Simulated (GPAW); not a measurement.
**Core-hole calculation of the O K edge in SrHfO3 (Pm-3m)**

What does one-electron theory with a core hole give for the O K edge of SrHfO3 (Pm-3m)?

Method: X-ray absorption from dipole matrix elements to empty bands, plane-wave PAW LDA, without spin-orbit coupling, in GPAW 26.7.0.

## Step 1: Set-up

Symmetry: Pm-3m, No. 221, cubic system. Conventional cell: a = 4.114 Å, b = 4.114 Å, c = 4.114 Å, α = 90.00°, β = 90.00°, γ = 90.00°. Hf has 6 O at 2.06 Å nearest. Nearest to Sr lie 12 O at 2.91 Å. Nearest to O lie 2 Hf at 2.06 Å and 4 Sr at 2.91 Å. Farther neighbours and most contacts between anions are not listed.

Structure file:

```cif
data_structure
_symmetry_space_group_name_H-M 'P 1'
_symmetry_Int_Tables_number 1
_cell_length_a 4.1138
_cell_length_b 4.1138
_cell_length_c 4.1138
_cell_angle_alpha 90.000
_cell_angle_beta 90.000
_cell_angle_gamma 90.000
_cell_volume 69.62
loop_
_atom_site_label
_atom_site_type_symbol
_atom_site_fract_x
_atom_site_fract_y
_atom_site_fract_z
_atom_site_occupancy
Hf1 Hf 0.00000 0.00000 0.00000 1
Sr2 Sr 0.50000 0.50000 0.50000 1
O3 O 0.00000 0.00000 0.50000 1
O4 O 0.00000 0.50000 0.00000 1
O5 O 0.50000 0.00000 0.00000 1
```

## Step 2: The field without a hole

The ground state comes first: it tells whether the system has a gap, which decides how the excited electron is treated.

Input file scf.py:

```python
import numpy as np
from ase import Atoms
from ase.parallel import parprint, paropen
from gpaw import GPAW, PW, FermiDirac, Mixer, MixerDif, setup_paths
from gpaw.test import gen
setup_paths.insert(0, '.')
gen('O', name='nch1s', xcname='LDA', corehole=(1, 0, 0), write_xml=True)
from gpaw.mpi import world
world.barrier()

atoms = Atoms('HfSrO3',
    cell=[[4.1138, 0, 0],
     [0, 4.1138, 0],
     [0, 0, 4.1138]],
    scaled_positions=[[0, 0, 0],
     [0.5, 0.5, 0.5],
     [0, 0, 0.5],
     [0, 0.5, 0],
     [0.5, 0, 0]],
    pbc=True)
atoms.calc = calc = GPAW(legacy_gpaw=True, mode=PW(500), xc='LDA', setups={2: 'nch1s'},
    kpts={'size': (6, 6, 6), 'gamma': True}, occupations=FermiDirac(0.05),
    charge=0, mixer=Mixer(0.1, 5, 50), maxiter=150,
    convergence={'density': 0.0001}, txt='scf.txt')
energy = atoms.get_potential_energy() + calc.get_reference_energy()
ef = calc.get_fermi_level()
out = dict(energy=energy, fermi=ef, forces=atoms.get_forces().tolist())
parprint(f'all-electron energy {energy:.4f} eV, Fermi level {ef:.4f} eV')
ev = np.array([[calc.get_eigenvalues(k, s) for k in range(len(calc.get_ibz_k_points()))] for s in range(calc.get_number_of_spins())])
out['homo'], out['lumo'], out['counts'] = ev[ev < ef].max(), ev[ev > ef].min(), sorted(set((ev < ef).sum((0, 2)).tolist()))
out['filled'] = (ev[:, 0] < ef).sum(1).tolist()
import json
with paropen('out.json', 'w') as f:
    json.dump(out, f)
```

Started as:

```console
> OMP_NUM_THREADS=1 mpirun -n 4 gpaw python scf.py
```

Numbers of over 12 decimals in the logs are rounded to 6 here.

Log:

```text
Input parameters:
  convergence: {density: 0.0001}
  kpts: {gamma: True,
         size: (6, 6, 6)}
  maxiter: 150
  mixer: {backend: pulay,
          beta: 0.1,
          method: separate,
          nmaxold: 5,
          weight: 50}
  mode: {ecut: 500.0,
         name: pw}
  occupations: {fixmagmom: False,
                name: fermi-dirac,
                width: 0.05}
  setups: {2: nch1s}

Initialize ...

[... PAW data sets ...]

Reference energy: -502121.787757  # eV

Spin-paired calculation

[... convergence settings ...]
Symmetries present (total): 16
  [... symmetry matrices ...]

216 k-points: 6 x 6 x 6 Monkhorst-Pack grid + [1/12,1/12,1/12]
40 k-points in the irreducible part of the Brillouin zone
       k-points in crystal coordinates                weights
   0:     0.00000000    0.00000000    0.00000000          1/216
   1:     0.00000000    0.00000000    0.16666667          2/216
   2:     0.00000000    0.00000000    0.33333333          2/216
   3:     0.00000000    0.00000000    0.50000000          1/216
   4:     0.16666667    0.00000000    0.00000000          4/216
   5:     0.16666667    0.00000000    0.16666667          8/216
   6:     0.16666667    0.00000000    0.33333333          8/216
   7:     0.16666667    0.00000000    0.50000000          4/216
   8:     0.16666667    0.16666667    0.00000000          4/216
   9:     0.16666667    0.16666667    0.16666667          8/216
          ...
  39:     0.50000000    0.50000000    0.50000000          1/216

Wave functions: Plane wave expansion
  Cutoff energy: 500.000 eV
  Number of coefficients (min, max): 1736, 1800
  Pulay-stress correction: 0.000000 eV/Ang^3 (de/decut=0.000000)
  Using FFTW library
  Wavefunction extrapolation:
    Improved wavefunction reuse through dual PAW basis

Occupation numbers: Fermi-Dirac:
  width: 0.0500  # eV

Eigensolver
   Davidson(niter=2)

Densities:
  Coarse grid: 24*24*24 grid
  Fine grid: 48*48*48 grid
  Total Charge: 0.000000

Density mixing:
  Method: separate
  Backend: pulay
  Linear mixing parameter: 0.1
  old densities: 5
  Width of damping distribution: 1.1
  Damping of long wavelength oscillations: 50

[... Hamiltonian set-up ...]
Number of atoms: 5
Number of atomic orbitals: 30
Number of bands in calculation: 28
Number of valence electrons: 40
Bands to converge: occupied

... initialized

Initializing position-dependent things.

Density initialized from atomic densities
Creating initial wave functions:
  28 bands from LCAO basis set

Positions:
   0 Hf     0.000000    0.000000    0.000000    ( 0.0000,  0.0000,  0.0000)
   1 Sr     2.056900    2.056900    2.056900    ( 0.0000,  0.0000,  0.0000)
   2 O      0.000000    0.000000    2.056900    ( 0.0000,  0.0000,  0.0000)
   3 O      0.000000    2.056900    0.000000    ( 0.0000,  0.0000,  0.0000)
   4 O      2.056900    0.000000    0.000000    ( 0.0000,  0.0000,  0.0000)

Unit cell:
           periodic     x           y           z      points  spacing
  1. axis:    yes    4.113800    0.000000    0.000000    24     0.1714
  2. axis:    yes    0.000000    4.113800    0.000000    24     0.1714
  3. axis:    yes    0.000000    0.000000    4.113800    24     0.1714

  Lengths:   4.113800   4.113800   4.113800
  Angles:   90.000000  90.000000  90.000000

Effective grid spacing dv^(1/3) = 0.1714

iter:   1   -48.439354
iter:   2   -46.132470   -0.86  -0.94
iter:   3   -44.148193   -0.62  -1.06
iter:   4   -44.085687   -1.73  -1.38
iter:   5   -44.059487   -2.13  -1.60
iter:   6   -44.078489   -2.12  -2.46
iter:   7   -44.056275   -2.45  -2.17
iter:   8   -44.054236   -3.92  -2.70
iter:   9   -44.054369c  -3.92  -3.29
iter:  10   -44.054084c  -4.45  -3.09
iter:  11   -44.054089c  -5.13  -3.77
iter:  12   -44.054087c  -6.23  -3.98
iter:  13   -44.054087c  -6.30  -4.10c
iter:  14   -44.054085c  -6.38  -4.28c
iter:  15   -44.054084c  -7.49c -4.46c

Converged after 15 iterations.

Dipole moment: (-0.000000, -0.000000, -0.000000) |e|*Ang

Energy contributions relative to reference atoms: (reference = -502121.787757)

Kinetic:        +33.229842
Potential:      -35.201599
External:        +0.000000
XC:             -41.777602
Entropy (-ST):   -0.000000
Local:           -0.304726
SIC:             +0.000000
--------------------------
Free energy:    -44.054084
Extrapolated:   -44.054084

Showing only first 2 kpts
 Kpt  Band  Eigenvalues  Occupancy
  0    18      5.40434    2.00000
  0    19      5.40434    2.00000
  0    20      9.29811    0.00000
  0    21      9.29811    0.00000

  1    18      5.33597    2.00000
  1    19      5.33597    2.00000
  1    20      9.41245    0.00000
  1    21      9.95539    0.00000

Fermi level: 6.89992

Gap: 3.586 eV
Transition (v -> c):
  (s=0, k=39, n=19, [0.50, 0.50, 0.50]) -> (s=0, k=0, n=20, [0.00, 0.00, 0.00])
Direct/indirect transitions are different
Direct gap: 3.894 eV
Transition at: (s=0, k=0, n=19, [0.00, 0.00, 0.00])

Forces in eV/Ang:
  0 Hf    0.00000    0.00000    0.00000
  1 Sr    0.00000    0.00000    0.00000
  2 O     0.00000    0.00000    0.00000
  3 O     0.00000    0.00000    0.00000
  4 O     0.00000    0.00000    0.00000
Scalar-relativistic atomic LDA calculation for O (Oxygen, Z=8)
Core hole in 1s state (1s occupation: 2.0)
300 radial gridpoints.
|------------------------------------------------|
|------------------------------------------------|
[... the atom generator's iteration count ...]

Energy contributions:
-------------------------
Kinetic:      +74.266897
XC:            -7.772280
Potential:   -141.018865
-------------------------
Total:        -74.524248

state      eigenvalue         ekin         rmax
-----------------------------------------------
1s^2.0 :   -18.772897    28.821965        0.130
2s^2.0 :    -0.872866     3.204810        0.874
2p^4.0 :    -0.337925     2.553337        0.813
-----------------------------------------------
(units: Bohr and Hartree)

Generating PAW setup
Kinetic energy of the core from tauc = 57.689706
Cutoffs:
rc(s)=1.300
rc(p)=1.130
rc(d)=1.170
rc(vbar)=1.300
rc(comp)=1.260
rc(nct)=1.300

Kinetic energy of the core states: 57.643930
Charge: 0.0
Core electrons: 2.0
Valence electrons: 6.0
Pseudo-core charge: 0.000776
Shape function alpha=6.299
Pseudo-electron charge 5.666261
state    eigenvalue         norm
--------------------------------
2s(2) :    -0.872866     1.079797
*s    :     0.127134
2p(4) :    -0.337925     0.876472
*p    :     0.662075
*d    :     0.000000
--------------------------------

Diagonalizing with gridspacing h=0.050

state   all-electron     PAW
-------------------------------
2s:      -0.872866    -0.873954
2p:      -0.337925    -0.341740
*d:                    0.050276
*f:                    0.077289
-------------------------------
all-electron energy -502165.8418 eV, Fermi level 6.8999 eV
```

The job ended after 15 s (4 MPI ranks of Arm Neoverse V1, shared host; peak memory 0.2 GiB; 59 s of CPU time).

The mesh shows a gap of 3.59 eV, so the hole is first treated in a charged cell, without the excited electron.

## Step 3: Spectrum without a core hole, O atom 3

This cheap baseline ignores the attraction of the hole: it shows the absorber's empty states as they are in the ground state. The data set with a hole of occupation 0 only carries the core orbital.

The absorber has 2 Hf at 2.06 Å (linear, site symmetry 4/mmm).

Input file xas.py:

```python
import numpy as np
from ase import Atoms
from ase.parallel import parprint, paropen
from gpaw import GPAW, PW, FermiDirac, Mixer, MixerDif, setup_paths
from gpaw.test import gen
setup_paths.insert(0, '.')
gen('O', name='nch1s', xcname='LDA', corehole=(1, 0, 0), write_xml=True)
from gpaw.mpi import world
world.barrier()

atoms = Atoms('HfSrO3',
    cell=[[4.1138, 0, 0],
     [0, 4.1138, 0],
     [0, 0, 4.1138]],
    scaled_positions=[[0, 0, 0],
     [0.5, 0.5, 0.5],
     [0, 0, 0.5],
     [0, 0.5, 0],
     [0.5, 0, 0]],
    pbc=True)
atoms.calc = calc = GPAW(legacy_gpaw=True, mode=PW(500), xc='LDA', setups={2: 'nch1s'},
    kpts={'size': (6, 6, 6), 'gamma': True}, occupations=FermiDirac(0.02),
    charge=0, mixer=Mixer(0.1, 5, 50), maxiter=150,
    convergence={'density': 0.0001}, txt='scf.txt')
energy = atoms.get_potential_energy() + calc.get_reference_energy()
ef = calc.get_fermi_level()
out = dict(energy=energy, fermi=ef, forces=atoms.get_forces().tolist())
parprint(f'all-electron energy {energy:.4f} eV, Fermi level {ef:.4f} eV')
ev = np.array([[calc.get_eigenvalues(k, s) for k in range(len(calc.get_ibz_k_points()))] for s in range(calc.get_number_of_spins())])
out['homo'], out['lumo'], out['counts'] = ev[ev < ef].max(), ev[ev > ef].min(), sorted(set((ev < ef).sum((0, 2)).tolist()))
out['filled'] = (ev[:, 0] < ef).sum(1).tolist()

from ase.units import Ha
from gpaw.xas import dipole_matrix_elements
nb = int(calc.get_number_of_electrons() / 2) + 50
top, nb = nb, nb + 8 + nb // 12
nscf = calc.fixed_density(kpts={'size': (6, 6, 6), 'gamma': True}, nbands=nb,
    convergence={'bands': top, 'eigenstates': 1e-5}, maxiter=60, txt='nscf.txt')
cell = atoms.cell.array
ops = [cell.T @ U.T @ np.linalg.inv(cell.T) for U in nscf.wfs.kd.symmetry.op_scc]
filled = [20]  # bands filled in the ground state, by spin
E = np.arange(-25, 34, 0.1)
fwhm = np.interp(E, [4, 25], [0.9, 3.5])
Y, X, zero, highest = 0, 0, 1e9, 1e9
for spin in range(nscf.get_number_of_spins()):
    wfs = nscf.wfs
    A = dipole_matrix_elements(wfs.setups[2])
    eps = np.zeros((wfs.kd.nibzkpts, nb))
    d = np.zeros((3, A.shape[1], wfs.kd.nibzkpts, nb), complex)
    for kpt in wfs.kpt_u:
        if kpt.s == spin and 2 in kpt.P_ani:
            eps[kpt.k] = kpt.eps_n * Ha
            d[:, :, kpt.k] = (kpt.weight * wfs.nspins / 2) ** 0.5 * np.inner(A, kpt.P_ani[2])
    world.sum(eps)
    world.sum(d)
    T = np.einsum('amkn,bmkn->abkn', d, d.conj()).real
    T = sum(np.einsum('ai,ijkn,bj->abkn', R, T, R) for R in ops) / len(ops)
    empty = np.ones_like(eps, bool) & (np.arange(nb) >= filled[spin])
    zero, highest = min(zero, eps[empty].min()), min(highest, eps[:, top - 1].min())
    lines = [(eps, T, empty)] if spin == 0 else lines + [(eps, T, empty)]
for eps, T, empty in lines:
    f = np.einsum('aakn->akn', T).reshape(3, -1)
    x = eps.ravel() - zero
    w = np.interp(x, E, fwhm) / 2.35482
    g = np.exp(-0.5 * ((E[:, None] - x) / w) ** 2) / (w * (2 * np.pi) ** 0.5)
    Y = Y + (f * empty.ravel()) @ g.T
    X = X + (f * ~empty.ravel()) @ g.T
out.update(E=E.round(2).tolist(), xas=Y.tolist(), xes=X.tolist(), zero=zero, valid=highest - zero, nk=len(eps), nb=nb)
for i in range(0, len(E), 10):
    parprint(f'{E[i]:7.2f}', *(f'{v:10.3e}' for v in Y[:, i]))
import json
with paropen('out.json', 'w') as f:
    json.dump(out, f)
```

Started as:

```console
> OMP_NUM_THREADS=1 mpirun -n 4 gpaw python xas.py
```

Log:

```text
Input parameters:
  convergence: {density: 0.0001}
  kpts: {gamma: True,
         size: (6, 6, 6)}
  maxiter: 150
  mixer: {backend: pulay,
          beta: 0.1,
          method: separate,
          nmaxold: 5,
          weight: 50}
  mode: {ecut: 500.0,
         name: pw}
  occupations: {fixmagmom: False,
                name: fermi-dirac,
                width: 0.02}
  setups: {2: nch1s}

Initialize ...

[...]
*p    :     0.662075
*d    :     0.000000
--------------------------------

Diagonalizing with gridspacing h=0.050

state   all-electron     PAW
-------------------------------
2s:      -0.872866    -0.873954
2p:      -0.337925    -0.341740
*d:                    0.050276
*f:                    0.077289
-------------------------------
all-electron energy -502165.8418 eV, Fermi level 6.3999 eV
[...]
32.00  6.317e-05  6.317e-05  1.052e-04
  33.00  5.597e-05  5.597e-05  1.038e-04
[key lines of the parts left out:]
Converged after 15 iterations.
Dipole moment: (-0.000000, -0.000000, -0.000000) |e|*Ang
Free energy:    -44.054084
Fermi level: 6.39992
```

The job ended after 37 s (4 MPI ranks; peak memory 0.28 GiB).

The O K spectrum, O atom 3, no core hole (energy from the lowest empty level; intensity scaled to a mean of 1 over the first 20 eV):

```csv
E (eV),intensity
-2.0,0.00
-1.5,0.00
-1.0,0.00
-0.5,0.00
0.0,0.02
0.5,0.12
1.0,0.28
1.5,0.47
2.0,1.17
2.5,1.82
3.0,1.89
3.5,1.72
4.0,2.17
4.5,2.26
5.0,1.55
5.5,0.92
6.0,0.71
6.5,0.75
7.0,0.76
7.5,0.74
8.0,0.83
8.5,1.11
9.0,1.44
9.5,1.70
10.0,1.82
10.5,1.77
11.0,1.53
11.5,1.18
12.0,0.87
12.5,0.68
13.0,0.57
13.5,0.51
14.0,0.49
14.5,0.53
15.0,0.63
15.5,0.75
16.0,0.84
16.5,0.88
17.0,0.85
17.5,0.79
18.0,0.72
18.5,0.65
19.0,0.59
19.5,0.53
20.0,0.48
20.5,0.43
21.0,0.39
21.5,0.35
22.0,0.33
22.5,0.33
23.0,0.34
23.5,0.36
24.0,0.40
24.5,0.44
25.0,0.48
25.5,0.53
26.0,0.58
26.5,0.62
27.0,0.68
27.5,0.72
28.0,0.77
28.5,0.81
29.0,0.84
29.5,0.87
30.0,0.88
30.5,0.88
31.0,0.87
31.5,0.85
32.0,0.83
```

Main maxima below 24 eV (height): 2.8 eV (1.93), 4.3 eV (2.36), 10.1 eV (1.83) and 16.6 eV (0.88). A K edge sees empty p states; the first features are O p mixed into the empty d states of the Hf neighbours, and the broad ones above probably into the cations' higher empty bands.

The same matrix elements for filled bands give the O K emission of O atom 3 (ground-state approximation; energy from the lowest empty level, largest value 1):

| E (eV) | emission |
| --- | --- |
| -24.00 | 0.00 |
| -23.25 | 0.00 |
| -22.50 | 0.00 |
| -21.75 | 0.00 |
| -21.00 | 0.00 |
| -20.25 | 0.00 |
| -19.50 | 0.00 |
| -18.75 | 0.00 |
| -18.00 | 0.00 |
| -17.25 | 0.00 |
| -16.50 | 0.00 |
| -15.75 | 0.00 |
| -15.00 | 0.00 |
| -14.25 | 0.00 |
| -13.50 | 0.00 |
| -12.75 | 0.00 |
| -12.00 | 0.00 |
| -11.25 | 0.00 |
| -10.50 | 0.00 |
| -9.75 | 0.00 |
| -9.00 | 0.00 |
| -8.25 | 0.09 |
| -7.50 | 0.43 |
| -6.75 | 0.60 |
| -6.00 | 0.69 |
| -5.25 | 0.73 |
| -4.50 | 0.99 |
| -3.75 | 0.50 |
| -3.00 | 0.03 |
| -2.25 | 0.00 |
| -1.50 | 0.00 |
| -0.75 | 0.00 |
| 0.00 | 0.00 |
| 0.75 | 0.00 |
| 1.50 | 0.00 |
| 2.25 | 0.00 |
| 3.00 | 0.00 |

Emission maxima: -4.4 eV (1.00).

## Step 4: Reference energy of the supercell

The photon energy needs a difference of total energies, so the cell and mesh of the coming hole run are first run without a hole.

Edit scf.py of step 2 so:

```diff
@@ -10,7 +10,11 @@
 
-atoms = Atoms('HfSrO3',
-    cell=[[4.1138, 0, 0],
-     [0, 4.1138, 0],
-     [0, 0, 4.1138]],
+atoms = Atoms('Hf4Sr4O12',
+    cell=[[4.1138, 4.1138, 4.1138],
+     [-4.1138, 4.1138, -4.1138],
+     [-4.1138, -4.1138, 4.1138]],
     scaled_positions=[[0, 0, 0],
+     [0, 0.5, 0.5],
+     [0.5, 0, 0.5],
+     [0.5, 0.5, 0],
+     [0.5, 0, 0],
      [0.5, 0.5, 0.5],
@@ -18,6 +22,17 @@
      [0, 0.5, 0],
-     [0.5, 0, 0]],
+     [0.25, 0, 0.25],
+     [0.25, 0.5, 0.75],
+     [0.75, 0, 0.75],
+     [0.75, 0.5, 0.25],
+     [0.25, 0.25, 0],
+     [0.25, 0.75, 0.5],
+     [0.75, 0.25, 0.5],
+     [0.75, 0.75, 0],
+     [0, 0.75, 0.75],
+     [0, 0.25, 0.25],
+     [0.5, 0.75, 0.25],
+     [0.5, 0.25, 0.75]],
     pbc=True)
-atoms.calc = calc = GPAW(legacy_gpaw=True, mode=PW(500), xc='LDA', setups={2: 'nch1s'},
-    kpts={'size': (6, 6, 6), 'gamma': True}, occupations=FermiDirac(0.05),
+atoms.calc = calc = GPAW(legacy_gpaw=True, mode=PW(500), xc='LDA', setups={8: 'nch1s'},
+    kpts={'size': (3, 3, 3), 'gamma': True}, occupations=FermiDirac(0.02),
     charge=0, mixer=Mixer(0.1, 5, 50), maxiter=150,
```

Started as:

```console
> OMP_NUM_THREADS=1 mpirun -n 4 gpaw python scf.py
```

Log:

```text
Input parameters:
  convergence: {density: 0.0001}
  kpts: {gamma: True,
         size: (3, 3, 3)}
  maxiter: 150
  mixer: {backend: pulay,
          beta: 0.1,
          method: separate,
          nmaxold: 5,
          weight: 50}
  mode: {ecut: 500.0,
         name: pw}
  occupations: {fixmagmom: False,
                name: fermi-dirac,
                width: 0.02}
  setups: {8: nch1s}

Initialize ...

[...]
2s(2) :    -0.872866     1.079797
*s    :     0.127134
2p(4) :    -0.337925     0.876472
*p    :     0.662075
*d    :     0.000000
--------------------------------

Diagonalizing with gridspacing h=0.050

state   all-electron     PAW
-------------------------------
2s:      -0.872866    -0.873954
2p:      -0.337925    -0.341740
*d:                    0.050276
*f:                    0.077289
-------------------------------
all-electron energy -2008663.3294 eV, Fermi level 6.3899 eV
[key lines of the parts left out:]
Converged after 16 iterations.
Dipole moment: (0.000000, 0.000000, 0.000000) |e|*Ang
Free energy:   -176.178400
Fermi level: 6.38991
```

It took 53 s on 4 MPI ranks; peak memory 0.31 GiB.

Reference energy: -2008663.329 eV with the cores included.

(Continued in part 2 of 3.)

[Banner, clock and machine lines of the logs are left out without a mark of their own.]

[Logs are printed without paths, hosts, clocks, repeated set-up lines and the standing remarks that a program may print on its own settings, such as how far it seeks lower states.]

[Hosts, paths, dates, database ids (printed as entryN), source tags and the programs' standing remarks are cut or masked in the printed files.]

[Lists of maxima count a maximum above −3 eV only where it reaches 4 % of the highest in the window and stands out from its surroundings by 2 % of it (1.5 % where it reaches 55 %); shoulders and weaker maxima are passed over, and of the rest the first, up to two pre-edge ones and the few strongest are named.]
